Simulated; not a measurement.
# Li2O (Fm-3m), small polaron or free hole

Aim: find out whether an added hole stays on a pair of O atoms pulled together in Li2O (Fm-3m) by distorting the lattice there, how its energy compares with the band edge, and how the answer depends on the level of theory. The model is a cell of 81 host atoms.

Main program and level: unnamed code; plane-wave PAW DFT, PBEsol+U; relaxation of all atoms of a supercell at fixed charge in a uniform background; PAW set soft_1.

This is a report of a sequence of runs, with most program output left out.

### 1. Set-up

The cell holds 81 atoms: 54 Li and 27 O. Its edges and angles: a = 9.712 Å, b = 9.712 Å, c = 9.712 Å, α = 60.0°, β = 60.0°, γ = 60.0°. It derives from Li2O (space group Fm-3m). Nearest the centre at fractional (0.500, 0.333, 0.667): O72 at 1.05 Å, O45 at 1.05 Å, Li44 at 1.14 Å, Li31 at 1.14 Å, Li62 at 2.56 Å, Li34 at 2.56 Å, Li35 at 2.56 Å, Li7 at 2.56 Å. The cell carries charge +1.

Known beforehand: the electronic dielectric constant, 2.94, and the static one, 7.44, from a response run on this crystal (DFPT, PBEsol) at that run's own cell.

The cell's shortest repeat is 9.7 Å.

The centre named in tables marks the trial (a pair of O atoms pulled together), and distances without another origin count from it. The distances above are those of the displaced start.

### 2. Relaxation with the hole, PBEsol+U (5 eV)

A Hubbard term on the orbitals that would hold the carrier penalises fractional filling; its size is not known beforehand, so several values are tried from the same distorted start. U acts on O p 5.0 eV, through orthogonalised atomic orbitals. A carrier doesn't trap itself from the perfect lattice, where equivalent sites compete, so the atoms around the trial site start displaced and the spin starts there. The total moment is locked to that of one carrier.

Contents of qp1_M1_trap.U5relax/input.yaml:

```yaml
crystal:
  lattice:
    - [0.0, 6.86718926, 6.86718926]
    - [6.86718926, 0.0, 6.86718926]
    - [6.86718926, 6.86718926, 0.0]
  atoms:
    - { symbol: Li, position: [0.25, 0.25, 0.25] }
    - { symbol: Li, position: [0.083333, 0.083333, 0.083333] }
    - { symbol: O, position: [0.0, 0.0, 0.0] }
    - { symbol: Li, position: [0.25, 0.25, 0.583333] }
    - { symbol: Li, position: [0.083333, 0.083333, 0.416667] }
    - { symbol: O, position: [0.0, 0.0, 0.333333] }
    - { symbol: Li, position: [0.25, 0.25, 0.916667] }
    - { symbol: Li, position: [0.083333, 0.083333, 0.75] }
    - { symbol: O, position: [0.0, 0.0, 0.666667] }
    - { symbol: Li, position: [0.25, 0.583333, 0.25] }
    - { symbol: Li, position: [0.083333, 0.416667, 0.083333] }
    - { symbol: O, position: [0.0, 0.333333, 0.0] }
    - { symbol: Li, position: [0.25, 0.583333, 0.583333] }
    - { symbol: Li, position: [0.083333, 0.416667, 0.416667] }
    - { symbol: O, position: [0.0, 0.333333, 0.333333] }
    - { symbol: Li, position: [0.25, 0.583333, 0.916667] }
    - { symbol: Li, position: [0.083333, 0.416667, 0.75] }
    - { symbol: O, position: [0.0, 0.333333, 0.666667] }
    - { symbol: Li, position: [0.25, 0.916667, 0.25] }
    - { symbol: Li, position: [0.083333, 0.75, 0.083333] }
    - { symbol: O, position: [0.0, 0.666667, 0.0] }
    - { symbol: Li, position: [0.25, 0.916667, 0.583333] }
    - { symbol: Li, position: [0.083333, 0.75, 0.416667] }
    - { symbol: O, position: [0.0, 0.666667, 0.333333] }
    - { symbol: Li, position: [0.25, 0.916667, 0.916667] }
    - { symbol: Li, position: [0.083333, 0.75, 0.75] }
    - { symbol: O, position: [0.0, 0.666667, 0.666667] }
    - { symbol: Li, position: [0.583333, 0.25, 0.25] }
    - { symbol: Li, position: [0.416667, 0.083333, 0.083333] }
    - { symbol: O, position: [0.333333, 0.0, 0.0] }
    - { symbol: Li, position: [0.583333, 0.25, 0.583333] }
    - { symbol: Li, position: [0.416667, 0.083333, 0.416667] }
    - { symbol: O, position: [0.333333, 0.0, 0.333333] }
    - { symbol: Li, position: [0.583333, 0.25, 0.916667] }
    - { symbol: Li, position: [0.416667, 0.083333, 0.75] }
    - { symbol: O, position: [0.333333, 0.0, 0.666667] }
    - { symbol: Li, position: [0.583333, 0.583333, 0.25] }
    - { symbol: Li, position: [0.416667, 0.416667, 0.083333] }
    - { symbol: O, position: [0.333333, 0.333333, 0.0] }
    - { symbol: Li, position: [0.583333, 0.583333, 0.583333] }
    - { symbol: Li, position: [0.416667, 0.416667, 0.416667] }
    - { symbol: O, position: [0.333333, 0.333333, 0.333333] }
    - { symbol: Li, position: [0.583333, 0.583333, 0.916667] }
    - { symbol: Li, position: [0.416667, 0.416667, 0.75] }
    - { symbol: O, position: [0.392018, 0.333333, 0.666667], spin: 0.5 }
    - { symbol: Li, position: [0.583333, 0.916667, 0.25] }
    - { symbol: Li, position: [0.416667, 0.75, 0.083333] }
    - { symbol: O, position: [0.333333, 0.666667, 0.0] }
    - { symbol: Li, position: [0.583333, 0.916667, 0.583333] }
    - { symbol: Li, position: [0.416667, 0.75, 0.416667] }
    - { symbol: O, position: [0.333333, 0.666667, 0.333333] }
    - { symbol: Li, position: [0.583333, 0.916667, 0.916667] }
    - { symbol: Li, position: [0.416667, 0.75, 0.75] }
    - { symbol: O, position: [0.333333, 0.666667, 0.666667] }
    - { symbol: Li, position: [0.916667, 0.25, 0.25] }
    - { symbol: Li, position: [0.75, 0.083333, 0.083333] }
    - { symbol: O, position: [0.666667, 0.0, 0.0] }
    - { symbol: Li, position: [0.916667, 0.25, 0.583333] }
    - { symbol: Li, position: [0.75, 0.083333, 0.416667] }
    - { symbol: O, position: [0.666667, 0.0, 0.333333] }
    - { symbol: Li, position: [0.916667, 0.25, 0.916667] }
    - { symbol: Li, position: [0.75, 0.083333, 0.75] }
    - { symbol: O, position: [0.666667, 0.0, 0.666667] }
    - { symbol: Li, position: [0.916667, 0.583333, 0.25] }
    - { symbol: Li, position: [0.75, 0.416667, 0.083333] }
    - { symbol: O, position: [0.666667, 0.333333, 0.0] }
    - { symbol: Li, position: [0.916667, 0.583333, 0.583333] }
    - { symbol: Li, position: [0.75, 0.416667, 0.416667] }
    - { symbol: O, position: [0.666667, 0.333333, 0.333333] }
    - { symbol: Li, position: [0.916667, 0.583333, 0.916667] }
    - { symbol: Li, position: [0.75, 0.416667, 0.75] }
    - { symbol: O, position: [0.607982, 0.333333, 0.666667], spin: 0.5 }
    - { symbol: Li, position: [0.916667, 0.916667, 0.25] }
    - { symbol: Li, position: [0.75, 0.75, 0.083333] }
    - { symbol: O, position: [0.666667, 0.666667, 0.0] }
    - { symbol: Li, position: [0.916667, 0.916667, 0.583333] }
    - { symbol: Li, position: [0.75, 0.75, 0.416667] }
    - { symbol: O, position: [0.666667, 0.666667, 0.333333] }
    - { symbol: Li, position: [0.916667, 0.916667, 0.916667] }
    - { symbol: Li, position: [0.75, 0.75, 0.75] }
    - { symbol: O, position: [0.666667, 0.666667, 0.666667] }
  host:
    repeats: [3, 3, 3]
    atoms:
      - { symbol: Li, position: [0.75, 0.75, 0.75] }
      - { symbol: Li, position: [0.25, 0.25, 0.25] }
      - { symbol: O, position: [0.0, 0.0, 0.0] }
total_charge: 1
basis:
  ecutwfc: 420
  xc_grid: 2
hamiltonian:
  xc: pbesol
  hubbard:
    sites: [{ species: O, l: p, u_eff: 5.0 }]
    projectors: ortho-atomic
  pseudopotentials: { kind: paw, paw: { folder: soft_1 }, xc_functional: pbe }
kpoints:
  mp_grid: { grid: [1, 1, 1] }
magnetization:
  spin_polarized: true
  initial_magnetization: 1
  spin_locking: { lock_magnetization: hard }
scf:
  occupations: { method: fixed }
  max_iter: 100
output:
  forces: true
  charged_corrections:
    epsilon: 2.94
    static_epsilon: 7.44
    defect_position: [0.5, 0.333333, 0.666667]
relax:
  f_tol: 0.02
  max_steps: 60
  random_displacement: { amplitude: 0.02, seed: 9086 }
checkpoint:
  write: "../qp1_M1_trap.U5relax.run"
  compress: false
  write_wavefunctions: true
  write_every: 100000
```

Command:

```console
> dft run input.yaml --threads 4 --pin off --max-ram 9420MiB --backend cpu --events-out ev --progress --plain --runs-dir out
```

Wall time 3.9 min (4 threads of Arm Neoverse V2, shared host); peak memory 1.3 GiB.

The steps of the relaxation (22 of 23):

```
step  energy less that of the first step (eV)  largest force component (eV/Å)
   1                                   0.0000                          5.0975
   2                                  -1.9173                          2.9055
   3                                  -2.9987                          0.9408
   4                                  -3.2662                          0.4763
   5                                  -3.3694                          0.3583
   6                                  -3.0171                          0.9929
   7                                  -3.5246                          0.3178
   8                                  -3.5388                          0.3339
   9                                  -3.3630                          0.5498
  10                                  -3.6043                          0.0932
  11                                  -3.5702                          0.2420
  13                                  -3.6081                          0.0114
  14                                  -3.6084                          0.0097
  15                                  -3.6088                          0.0199
  16                                  -3.6073                          0.0453
  17                                  -3.6099                          0.0304
  18                                  -3.6113                          0.0347
  19                                  -3.5834                          0.1942
  20                                  -3.6136                          0.0358
  21                                  -3.6158                          0.0308
  22                                  -3.6170                          0.0137
  23                                  -3.6170                          0.0136
```

Relaxation steps 6, 9, 11, 16, 19 were tried and not accepted.

The atoms that moved most (Å, from the sites as typed, ahead of the random displacement, the mean shift of all atoms taken out):

```
atom      dx      dy      dz  length
 O72  -0.001   0.403   0.403   0.570
 O45   0.006  -0.393  -0.393   0.556
Li58  -0.157   0.156   0.156   0.271
Li44   0.157  -0.156  -0.156   0.271
Li31  -0.086  -0.068  -0.068   0.129
Li71   0.086   0.068   0.068   0.129
Li68  -0.065  -0.078   0.063   0.120
Li62  -0.065   0.063  -0.078   0.120
```

The moves above count from the input, in which the atoms at the trial site were already displaced.

The atoms nearest to the centre after the run:

```
atom  distance (Å)
Li31         1.232
Li44         1.323
 O45         1.606
 O72         1.618
Li35         2.583
Li41         2.584
 Li7         2.610
Li13         2.610
Li62         2.644
Li68         2.645
Li34         2.659
Li40         2.659
```

Largest moments: 0.77 μB on O72, 0.02 μB on O18 and 0.02 μB on O45. The sizes of the moments in the atoms' spheres add to about 0.9 μB, shared by 1.3 atoms in effect, 89 % of it within 3.2 Å of the largest: the carrier is localised at or next to the trial site.

### 3. The states that it is compared with

Its energy has a meaning only beside the cell without the carrier and the carrier left in the undistorted cell, under the same functional.

Times on 4 threads of Arm Neoverse V2, shared host:

```
charge        start          kind  largest moment on one atom (μB)   time
     0  ideal sites    relaxation                                -  4.5 s
    +1  ideal sites  single point                             0.04   17 s
```

Distances from O72, which holds the largest moment, without and with the hole:

```
atom  without (Å)  with (Å)  change (Å)
Li31         1.98      2.11        0.13
Li68         1.98      2.10        0.12
Li44         1.98      2.25        0.27
Li62         1.98      2.10        0.12
Li71         1.98      2.11        0.13
Li40         1.98      2.10        0.12
Li58         1.98      2.25        0.27
Li34         1.98      2.10        0.12
```

Among the unlike neighbours of O72, the distance changes most, or as much as any, to Li44, from 1.98 to 2.25 Å.

(Part 1 of 3 ends here.)

[Logs are printed without paths, hosts, clocks, repeated set-up lines and the standing remarks that a program may print on its own settings, such as how far it seeks lower states.]

[Hosts, paths, dates, database ids (printed as entryN), source tags and the programs' standing remarks are cut or masked in the printed files.]

[For some hosts the program warned that the k-mesh of the response run may be too coarse for force constants and the static dielectric constant; such warnings are not shown here.]
